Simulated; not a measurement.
# GaN (F-43m): modes against uniaxial strain along [001], part 2 of 3

Aim: how do the optical modes of GaN (F-43m) shift and split under this strain?

DFT LDA, scalar-relativistic, plane waves, PAW; PAW set soft_1.

So far. Step 3 (Tight relaxation): The forces vanish by symmetry and the pressure is -0.001 GPa, within the tolerances set. The cell now holds 11.05 Å³/atom.

## (4) Zone-centre response at rest

The modes at rest are the reference of the series, and the response to a field gives the dielectric tensor and the Born charges.

input.yaml

```yaml
crystal:
  lattice:
    - [0.0, 2.2276025128, 2.2276025128]
    - [2.2276025128, 0.0, 2.2276025128]
    - [2.2276025128, 2.2276025128, 0.0]
  atoms:
    - { symbol: "N", position: [0.25, 0.25, 0.25] }
    - { symbol: Ga, position: [0.0, 0.0, 0.0] }
kpoints:
  mp_grid: { grid: [12, 12, 12] }
hamiltonian:
  xc: lda
  pseudopotentials: { kind: paw, paw: { folder: soft_1 }, xc_functional: pbe }
scf:
  occupations: { method: fixed }
output:
  eigenvalues: true
phonons:
  method: dfpt
  dielectric: true
  rigid_motions: translations
```

Command:

```bash
$ dft run input.yaml --threads 4 --pin off --max-ram 10240MiB --backend cpu --events-out ev --progress --plain --runs-dir out
```

Numbers of over 12 decimals in the logs are rounded to 6 here.

The log of the run:

```text
[...]
Crystal: 2 atoms, lattice volume = 22.108 Å³
Basis set: ecut = 420 eV, 411 PW (Γ), exchange–correlation on 48×48×48 points (8 copies of the dense FFT grid, shifted against one another)
Bands: 13, of which v1, the nominal top of the filled ones, is band 9 counted from 1 (8 counted from 0)
Symmetry: 24 space group operations
k-points: 280 of 1728 (irreducible under 4 space group operations, time reversal used)
[...]
SCF iter   1: F=—  HF=-4082.731356 eV  |F-HF|=—  |Δ(HF+E_count)|=         —  Δρ=1.07e-1  dr2=2.22e0  ethr=3.10e-3  ⟨swp⟩=4.0  Hψ=16107  notcnv=0  defer=373
[...]
SCF iter   8: F=-4082.087849 eV  HF=-4082.087849 eV  |F-HF|=6.46e-11  |Δ(HF+E_count)|=   1.83e-9  Δρ=7.48e-7  dr2=7.37e-11  ethr=1.00e-12  ⟨swp⟩=5.6  Hψ=22388  notcnv=0
SCF 1 converged in 8 iterations: F = -4082.087849 eV  dr2 = 7.37e-11
[...]
NSCF: frozen V_eff on 1 k-points
DFPT response loops at Γ: preconditioner auto → none (the input reference at scf.mixing.eps_inf says where Resta's filter doesn't serve); β = 0.50; Broyden in place of MSR1
── the response to a field inside a basis, on 12×12×12 k-points: an SCF that follows is theirs, and a resumed run solves both again ──
Bands: 10, of which v1, the nominal top of the filled ones, is band 9 counted from 1 (8 counted from 0)
k-points: 182 of 1728 (irreducible under 6 space group operations, time reversal used)
[...]
Eigensolver: Dense (182 Hₖ)
SCF iter   1: F=—  HF=-4082.089891 eV  |F-HF|=—  |Δ(HF+E_count)|=         —  Δρ=4.98e-4  dr2=9.51e-6  ethr=1.00e-1
[...]
SCF iter   4: F=-4082.089890 eV  HF=-4082.089890 eV  |F-HF|=5.46e-9  |Δ(HF+E_count)|=   1.03e-6  Δρ=1.35e-5  dr2=1.52e-8  ethr=1.31e-8
SCF 1 converged in 4 iterations: F = -4082.089890 eV  dr2 = 1.52e-8
[...]
SCF converged after 8 iterations
Free energy (F): -4082.087849 eV
[...]
Internal energy: -4082.087849 eV  (E = F + TS)
E sigma→0 (E₀):  -4082.087849 eV
Fermi energy:    9.805449 eV
[...]
--- Band table (eV; the first three rows and the last of 280) ---
  k-point 0: bands = [... 5 lower, -3.4683, 9.8054, 9.8054, 9.8054, 11.7667, 20.1474, 20.1474, 20.1474]
  k-point 1: bands = [... 5 lower, -3.4695, 8.9955, 9.7252, 9.7252, 12.3903, 19.7771, 20.2706, 20.2706]
  k-point 2: bands = [... 5 lower, -3.4701, 7.5114, 9.5173, 9.5173, 13.3165, 19.0935, 20.5188, 20.5188]
  k-point 279: bands = [... 5 lower, -1.2721, 3.8936, 5.9120, 5.9422, 15.9946, 18.3826, 20.2309, 20.8609]
--- Phonons (Γ-DFPT): 2 representative perturbations + reference, on 280 of 1728 k-points (Σ response iterations 6) ---
  k mesh reduced under 4 symmetry operations, with k and −k counted as one. Each operation leaves every solved perturbation unchanged. A smaller set is not considered because the run solves the response to a homogeneous field
  ASR residual: 3.808e-4 → 0.000e0 eV/Å²; symmetrization residual: 1.200e-6 eV/Å²
  ASR residual per site (eV/Å²): 3.81e-4 3.45e-4
  Γ frequencies (cm⁻¹): 0.00 0.00 0.00 552.51 552.51 552.51
  ε∞ (high-frequency dielectric tensor):
        5.757675     0.000000    -0.000000
        0.000000     5.757675     0.000000
       -0.000000     0.000000     5.757675
  ε⁰ (static dielectric tensor: ions relaxed, cell fixed):
       10.087917    -0.000000    -0.000000
       -0.000000    10.087917     0.000000
       -0.000000     0.000000    10.087917
  ε⁰ − ε∞ (ionic part):
        4.330243    -0.000000     0.000000
       -0.000000     4.330243     0.000000
        0.000000     0.000000     4.330243
  softest optical mode at Γ: 552.51 cm⁻¹; the repairs (sum rule, projections) moved no ω² at Γ by more than (2.74 cm⁻¹)²
  Born effective charges Z* (e; rows j = field, columns β = displacement):
    site 0:
        -2.63196   -0.00000   -0.00000
         0.00000   -2.63196   -0.00000
         0.00000   -0.00000   -2.63196
    site 1:
         2.63196    0.00000    0.00000
        -0.00000    2.63196    0.00000
        -0.00000    0.00000    2.63196
  Z* charge neutrality: 1.742e-4 e pre-enforcement
  solved inside a basis spanned on kpoints, on 12×12×12 k-points, its susceptibility summed on 16×16×16: ε∞ is read to err by 1.5e-2, Z* by 1.3e-2 e (field_mesh: kpoints solves on kpoints); Z* is corrected for what the basis lacks
  optical modes at Γ without the LO–TO term, one row a degenerate level:
      ω (cm⁻¹)  modes    IR ((D/Å)²/amu)
        552.51      3            41.1057
  optical modes at Γ + LO–TO along q̂ = [1.0000, 0.0000, 0.0000]:
      ω (cm⁻¹)  modes    IR ((D/Å)²/amu)
        552.51      2            27.4038
        731.34      1            13.7019
  optical modes at Γ + LO–TO along q̂ = [0.0000, 1.0000, 0.0000]:
      ω (cm⁻¹)  modes    IR ((D/Å)²/amu)
        552.51      2            27.4038
        731.34      1            13.7019
  optical modes at Γ + LO–TO along q̂ = [0.0000, 0.0000, 1.0000]:
      ω (cm⁻¹)  modes    IR ((D/Å)²/amu)
        552.51      2            27.4038
        731.34      1            13.7019
```

Wall time 22 s (4 threads of Arm Neoverse V1, shared host); peak memory 0.63 GiB.

Reading the cycles: dr2 is the Hartree energy of the density residual (eV), the measure of convergence; HF is the Harris–Foulkes estimate of the energy, which meets the free energy F at convergence.

Numbers from this step:

```yaml
sum_rule_residual_before_enforcement: 3.81e-4 eV/Å²
miss_of_the_charge_sum_rule: 1.74e-4 e
estimated_error_of_the_dielectric_tensor: 0.01491
estimated_error_of_the_born_charges: 0.01347 e
point_group: -43m
highest_optical_mode_at_the_zone_centre_no_lo_to_term: 552.5 cm⁻¹
lowest_optical_zone_centre_mode: 552.5 cm⁻¹
mean_high_frequency_dielectric_constant: 5.758
largest_born_charge_third_of_the_trace: -2.632 e
mean_static_dielectric_constant: 10.09
top_of_the_zone_centre_spectrum_with_the_field: 731.3 cm⁻¹
```

Without the LO-TO term. Patterns of degenerate modes are one choice out of their space. The modes at Γ (shares of kinetic energy by element, %):

```tsv
mode	frequency (cm⁻¹)	symmetry	N %	Ga %
1	0.0	acoustic	17	83
2	0.0	acoustic	17	83
3	0.0	acoustic	17	83
4	552.5	T2	83	17
5	552.5	T2	83	17
6	552.5	T2	83	17
```

Displacements in mode 4 (552.5 cm⁻¹), the largest set to 1:
```
N1   1.00  0.00  0.00
Ga2 -0.20  0.00  0.00
```

Optical modes at the zone centre, without and with the macroscopic field of the longitudinal modes; each column is sorted by frequency, so a row need not hold one and the same mode. Modes with and without the field, by row:

```tsv
rank among optical modes	no field (cm⁻¹)	q along (1, 0, 0) (cm⁻¹)
1	552.5	552.5
2	552.5	552.5
3	552.5	731.3
```

Born charge (rows field, columns displacement) (e), principal values of the symmetric part by kind of site:

```tsv
atom	atoms with these values	low	middle	high	mean
N1	1	-2.63	-2.63	-2.63	-2.63
Ga2	1	2.63	2.63	2.63	2.63
```

In full for Ga2:

```
2.63 0.00 0.00
0.00 2.63 0.00
0.00 0.00 2.63
```

High-frequency dielectric tensor:

```
5.76 0.00 0.00
0.00 5.76 0.00
0.00 0.00 5.76
```

Static dielectric tensor (ions relaxed, fixed cell):

```
10.09  0.00  0.00
 0.00 10.09  0.00
 0.00  0.00 10.09
```

Transverse modes. Infrared lines, with heights relative to the strongest:

```tsv
position (cm⁻¹)	label	relative intensity
552	T2	100
```

Before it was imposed, the acoustic sum rule was missed by 3.8e-4 eV/Å² and the charge sum rule by 1.7e-4 e. Small misses are needed for a sound result but don't prove that mesh and cutoff are converged. The lowest optical mode is real, 553 cm⁻¹.

## (5) Relaxation of a member: uniaxial strain of +4 % along [001]

The cell takes a uniaxial strain of +4 % along [001]. The strained length and the angles are held, while the rest of the cell and the atoms relax.

input.yaml, the sections that differ from step 4:

```yaml
crystal:
  lattice:
    - [0.0, 2.2048992332, 2.3167066132]
    - [2.2048992332, 0.0, 2.3167066132]
    - [2.2048992332, 2.2048992332, 0.0]
  atoms:
    - { symbol: "N", position: [0.25, 0.25, 0.25] }
    - { symbol: Ga, position: [0.0, 0.0, 0.0] }
  conventional_axes: [[-1, 1, 1], [1, -1, 1], [1, 1, -1]]
output:
  forces: true
  stress: true
  eigenvalues: true
relax:
  adjacent_minimum: "off"
  f_tol: 0.001
  max_steps: 60
  cell: { stress_tol: 0.01, fix: [c, angles] }
# kpoints, hamiltonian, scf: as in step 4
# phonons: removed
```

The log of the run:

```text
[...]
Crystal: 2 atoms, lattice volume = 22.526 Å³
Basis set: ecut = 420 eV, 427 PW (Γ)
Bands: 13, of which v1, the nominal top of the filled ones, is band 9 counted from 1 (8 counted from 0)
Symmetry: 8 space group operations
[...]
k-points: 163 of 1728 (time reversal used)
[...]
k-point 162: bands = [... 5 lower, -1.9877, 2.9238, 7.0876, 7.0876, 13.1434, 16.7835, 20.7875, 23.7854]
--- Relaxed structure (4 steps of the walk, 4 accepted, 2 SCFs on fresh bases) ---
[...]
cell:  # Å, volume = 22.3805 Å³
    - [0, 2.197783, 2.3167066132]
    - [2.197783, 0, 2.3167066132]
    - [2.197783, 2.197783, 0]
  atoms:
    - { symbol: N, position: [0.25, 0.25, 0.25] }
    - { symbol: Ga, position: [0, 0, 0] }
[key lines of the parts left out:]
SCF converged after 4 iterations
Free energy (F): -4082.067268 eV
Fermi energy:    9.705299 eV
P = ⅓ Tr σ = -2.6065 GPa (-26.065 kbar)
```

Elapsed: 8.7 s, on 4 threads; peak memory 0.37 GiB.

The steps of the relaxation:

```tsv
step	energy less that of the first step (eV)	largest force component (eV/Å)	pressure (GPa)	volume (Å³)
1	0.0000	0.0000	-3.80	22.53
2	-0.0007	0.0000	-3.05	22.44
3	-0.0009	0.0000	-2.60	22.38
4*	-0.0006	0.0000	-2.62	22.38
5	-0.0006	0.0000	-2.61	22.38
6*	-0.0006	0.0000	-2.61	22.38
```

Relaxation steps marked * repeat the geometry before them on a plane-wave basis chosen anew for their cell, so energy and pressure can jump there.

Forces are held to the 8 operations that the run works with; a distortion that breaks them can't arise in this run.

```tsv
conventional cell, symmetrised	before	after	change
a (Å)	3.118	3.108	-0.3 %
b (Å)	3.118	3.108	-0.3 %
c (Å)	4.633	4.633	-0.0 %
volume (Å³/atom)	11.26	11.19	-0.6 %
```

Final coordinates:

```xyz
2
Lattice="0.0000 2.1978 2.3167 2.1978 0.0000 2.3167 2.1978 2.1978 0.0000" Properties=species:S:1:pos:R:3 pbc="T T T"
N     1.0989    1.0989    1.1584
Ga    0.0000    0.0000    0.0000
```

Numbers from this step:

```yaml
pressure: -2.607 GPa
gap_on_the_k_mesh: 1.781 eV
volume_per_atom: 11.19 Å³
```

The forces vanish by symmetry.

## (6) Zone-centre modes of the member: uniaxial strain of +4 % along [001]

The zone-centre modes follow for uniaxial strain of +4 % along [001], with the response to a field.

input.yaml, the sections that differ from step 5:

```yaml
crystal:
  lattice:
    - [0.0, 2.1977832374, 2.3167066132]
    - [2.1977832374, 0.0, 2.3167066132]
    - [2.1977832374, 2.1977832374, 0.0]
  atoms:
    - { symbol: "N", position: [0.25, 0.25, 0.25] }
    - { symbol: Ga, position: [0.0, 0.0, 0.0] }
output:
  eigenvalues: true
phonons:
  method: dfpt
  dielectric: true
  rigid_motions: translations
# kpoints, hamiltonian, scf: as in step 5
# relax: removed
```

The log of the run:

```text
[...]
Crystal: 2 atoms, lattice volume = 22.381 Å³
Basis set: ecut = 420 eV, 427 PW (Γ), exchange–correlation on 48×48×48 points (8 copies of the dense FFT grid, shifted against one another)
Bands: 13, of which v1, the nominal top of the filled ones, is band 9 counted from 1 (8 counted from 0)
Symmetry: 8 space group operations
k-points: 868 of 1728 (irreducible under 1 space group operation, time reversal used)
[...]
SCF iter   1: F=—  HF=-4082.692222 eV  |F-HF|=—  |Δ(HF+E_count)|=         —  Δρ=1.05e-1  dr2=2.16e0  ethr=3.10e-3  ⟨swp⟩=4.0  Hψ=50080  notcnv=0  defer=1182
[...]
SCF iter   9: F=-4082.067268 eV  HF=-4082.067268 eV  |F-HF|=2.27e-12  |Δ(HF+E_count)|=  2.32e-11  Δρ=8.62e-8  dr2=1.08e-12  ethr=1.00e-12  ⟨swp⟩=6.0  Hψ=59090  notcnv=0
SCF 1 converged in 9 iterations: F = -4082.067268 eV  dr2 = 1.08e-12
[...]
Bands: 10, of which v1, the nominal top of the filled ones, is band 9 counted from 1 (8 counted from 0)
k-points: 468 of 1728 (irreducible under 2 space group operations, time reversal used)
[...]
Eigensolver: Dense (468 Hₖ)
SCF iter   1: F=—  HF=-4082.069514 eV  |F-HF|=—  |Δ(HF+E_count)|=         —  Δρ=5.03e-4  dr2=9.80e-6  ethr=1.00e-1
[...]
SCF iter   4: F=-4082.069513 eV  HF=-4082.069513 eV  |F-HF|=6.38e-9  |Δ(HF+E_count)|=   1.09e-6  Δρ=1.38e-5  dr2=1.65e-8  ethr=1.40e-8
SCF 1 converged in 4 iterations: F = -4082.069513 eV  dr2 = 1.65e-8
[...]
WARN: field response: ε∞ stands inside a basis, on 12×12×12 points; the force constants stand on the 12×12×12 k-mesh, whose period is 13.51 times the interband length at k = (0.0000, 0.0000, 0.0000), direct gap 1.781 eV, under 14: take them and everything formed from them as unconverged, and compare with a denser kpoints.mp_grid
SCF converged after 9 iterations
Free energy (F): -4082.067268 eV
[...]
Internal energy: -4082.067268 eV  (E = F + TS)
E sigma→0 (E₀):  -4082.067268 eV
Fermi energy:    9.705299 eV
[...]
--- Band table (eV; the first three rows and the last of 868) ---
  k-point 0: bands = [... 5 lower, -3.6610, 9.4276, 9.7053, 9.7053, 11.4858, 19.8504, 19.8504, 19.9896]
  k-point 1: bands = [... 5 lower, -3.6631, 8.7789, 9.4494, 9.6355, 12.1221, 19.4648, 19.9923, 20.0888]
  k-point 2: bands = [... 5 lower, -3.6627, 7.3208, 9.2086, 9.4547, 13.0489, 18.7475, 20.2631, 20.3148]
  k-point 867: bands = [... 5 lower, -2.2671, 2.3597, 8.3957, 8.8187, 14.2225, 18.3298, 19.6518, 20.3504]
[...]
k mesh reduced under 1 symmetry operation, with k and −k counted as one. Each operation leaves every solved perturbation unchanged. A smaller set is not considered because the run solves the response to a homogeneous field
  ASR residual: 5.597e-5 → 0.000e0 eV/Å²; symmetrization residual: 4.294e-6 eV/Å²
  ASR residual per site (eV/Å²): 5.60e-5 8.55e-6
  Γ frequencies (cm⁻¹): 0.00 0.00 0.00 534.95 534.95 550.65
  ε∞ (high-frequency dielectric tensor):
        5.819925    -0.000000    -0.000000
       -0.000000     5.819925    -0.000000
       -0.000000    -0.000000     5.935388
  ε⁰ (static dielectric tensor: ions relaxed, cell fixed):
       10.308235    -0.000000    -0.000000
       -0.000000    10.308235     0.000000
       -0.000000     0.000000    10.508626
  ε⁰ − ε∞ (ionic part):
        4.488310    -0.000000    -0.000000
       -0.000000     4.488310     0.000000
       -0.000000     0.000000     4.573238
[...]
Born effective charges Z* (e; rows j = field, columns β = displacement):
    site 0:
        -2.61035    0.00000    0.00000
         0.00000   -2.61035    0.00000
        -0.00000    0.00000   -2.71228
    site 1:
         2.61035   -0.00000   -0.00000
        -0.00000    2.61035   -0.00000
         0.00000   -0.00000    2.71228
  Z* charge neutrality: 8.494e-4 e pre-enforcement
[...]
optical modes at Γ without the LO–TO term, one row a degenerate level:
      ω (cm⁻¹)  modes    IR ((D/Å)²/amu)
        534.95      2            26.9556
        550.65      1            14.5510
  optical modes at Γ + LO–TO along q̂ = [1.0000, 0.0000, 0.0000]:
      ω (cm⁻¹)  modes    IR ((D/Å)²/amu)
        534.95      1            13.4778
        550.65      1            14.5510
        711.94      1            13.4778
  optical modes at Γ + LO–TO along q̂ = [0.0000, 1.0000, 0.0000]:
      ω (cm⁻¹)  modes    IR ((D/Å)²/amu)
        534.95      1            13.4778
        550.65      1            14.5510
        711.94      1            13.4778
  optical modes at Γ + LO–TO along q̂ = [0.0000, 0.0000, 1.0000]:
      ω (cm⁻¹)  modes    IR ((D/Å)²/amu)
        534.95      2            26.9556
        732.70      1            14.5510
```

Run time: 74 s. Hardware: 4 threads; peak memory 1.3 GiB; 4.7 min of CPU time.

This step gave:

```
sum-rule residual before enforcement                    : 5.60e-5 eV/Å²
miss of the charge sum rule                             : 8.49e-4 e
estimated error of the dielectric tensor                : 0.01592
estimated error of the Born charges                     : 0.01443 e
point group                                             : -42m
highest optical mode at the zone centre (no LO-TO term) : 550.6 cm⁻¹
lowest optical zone-centre mode                         : 535.0 cm⁻¹
mean high-frequency dielectric constant                 : 5.858
largest Born charge (third of the trace)                : -2.644 e
mean static dielectric constant                         : 10.38
top of the zone-centre spectrum with the field          : 732.7 cm⁻¹
```

Without the LO-TO term. Patterns of degenerate modes are one choice out of their space. The modes at Γ (shares of kinetic energy by element, %):

```tsv
mode	frequency (cm⁻¹)	symmetry	N %	Ga %
1	0.0	acoustic	17	83
2	0.0	acoustic	17	83
3	0.0	acoustic	17	83
4	535.0	E	83	17
5	535.0	E	83	17
6	550.6	B2	83	17
```

Transverse modes. Infrared lines, with heights relative to the strongest:

```tsv
position (cm⁻¹)	label	relative intensity
535	E	100
551	B2	54
```

Without the LO-TO term the lowest optical mode is real, 535 cm⁻¹, and the highest lies at 550.6 cm⁻¹.

The log warns of the k mesh: “the force constants stand on the 12×12×12 k-mesh, whose period is 13.51 times the interband length at k = (0.0000, 0.0000, 0.0000), direct gap 1.781 eV, under 14: take them and everything formed from them as unconverged”. So the frequencies of this run count as unconverged too.

## (7) A member of the series: uniaxial strain of -4 % along [001]

The cell takes a uniaxial strain of -4 % along [001]. The strained length and the angles are held, while the rest of the cell and the atoms relax.

input.yaml, the sections that differ from step 6:

```yaml
crystal:
  lattice:
    - [0.0, 2.2521389539, 2.1384984124]
    - [2.2521389539, 0.0, 2.1384984124]
    - [2.2521389539, 2.2521389539, 0.0]
  atoms:
    - { symbol: "N", position: [0.25, 0.25, 0.25] }
    - { symbol: Ga, position: [0.0, 0.0, 0.0] }
  conventional_axes: [[-1, 1, 1], [1, -1, 1], [1, 1, -1]]
output:
  forces: true
  stress: true
  eigenvalues: true
relax:
  adjacent_minimum: "off"
  f_tol: 0.001
  max_steps: 60
  cell: { stress_tol: 0.01, fix: [c, angles] }
# kpoints, hamiltonian, scf: as in step 6
# phonons: removed
```

The log of the run:

```text
[...]
Crystal: 2 atoms, lattice volume = 21.693 Å³
Basis set: ecut = 420 eV, 427 PW (Γ)
Bands: 13, of which v1, the nominal top of the filled ones, is band 9 counted from 1 (8 counted from 0)
Symmetry: 8 space group operations
[...]
k-points: 163 of 1728 (time reversal used)
[...]
k-point 162: bands = [... 5 lower, -1.2070, 4.0143, 6.8055, 6.8055, 13.0270, 16.0992, 22.3738, 24.0149]
--- Relaxed structure (4 steps of the walk, 4 accepted, 2 SCFs on fresh bases) ---
[...]
cell:  # Å, volume = 21.8582 Å³
    - [0, 2.260675, 2.1384984124]
    - [2.260675, 0, 2.1384984124]
    - [2.260675, 2.260675, 0]
  atoms:
    - { symbol: N, position: [0.25, 0.25, 0.25] }
    - { symbol: Ga, position: [0, 0, 0] }
[key lines of the parts left out:]
SCF converged after 5 iterations
Free energy (F): -4082.069344 eV
Fermi energy:    10.144993 eV
P = ⅓ Tr σ = 2.1003 GPa (21.003 kbar)
```

It took 8.7 s on 4 threads; peak memory 0.37 GiB.

The steps of the relaxation:

```tsv
step	energy less that of the first step (eV)	largest force component (eV/Å)	pressure (GPa)	volume (Å³)
1	0.0000	0.0000	3.76	21.69
2	-0.0005	0.0000	2.80	21.79
3	-0.0005	0.0000	2.11	21.85
4*	-0.0009	0.0000	2.14	21.85
5	-0.0009	0.0000	2.10	21.86
6*	-0.0009	0.0000	2.10	21.86
```

Relaxation steps marked * repeat the geometry before them on a plane-wave basis chosen anew for their cell, so energy and pressure can jump there.

The run keeps the 8 symmetry operations that it works with, so distortions that break them were not tested.

```tsv
conventional cell, symmetrised	before	after	change
a (Å)	3.185	3.197	+0.4 %
b (Å)	3.185	3.197	+0.4 %
c (Å)	4.277	4.277	+0.0 %
volume (Å³/atom)	10.85	10.93	+0.8 %
```

The relaxed structure:

```xyz
2
Lattice="0.0000 2.2607 2.1385 2.2607 0.0000 2.1385 2.2607 2.2607 0.0000" Properties=species:S:1:pos:R:3 pbc="T T T"
N     1.1303    1.1303    1.0692
Ga    0.0000    0.0000    0.0000
```

Numbers from this step:

| Quantity | Value |
| --- | --- |
| pressure | 2.100 GPa |
| gap on the k-mesh | 1.870 eV |
| volume per atom | 10.93 Å³ |

The forces vanish by symmetry.

The cell grew by 0.8 % in volume.

(Part 2 of 3 ends here.)

[Logs are printed without paths, hosts, clocks, repeated set-up lines and the standing remarks that a program may print on its own settings, such as how far it seeks lower states.]

[Hosts, paths, dates, database ids (printed as entryN), source tags and the programs' standing remarks are cut or masked in the printed files.]
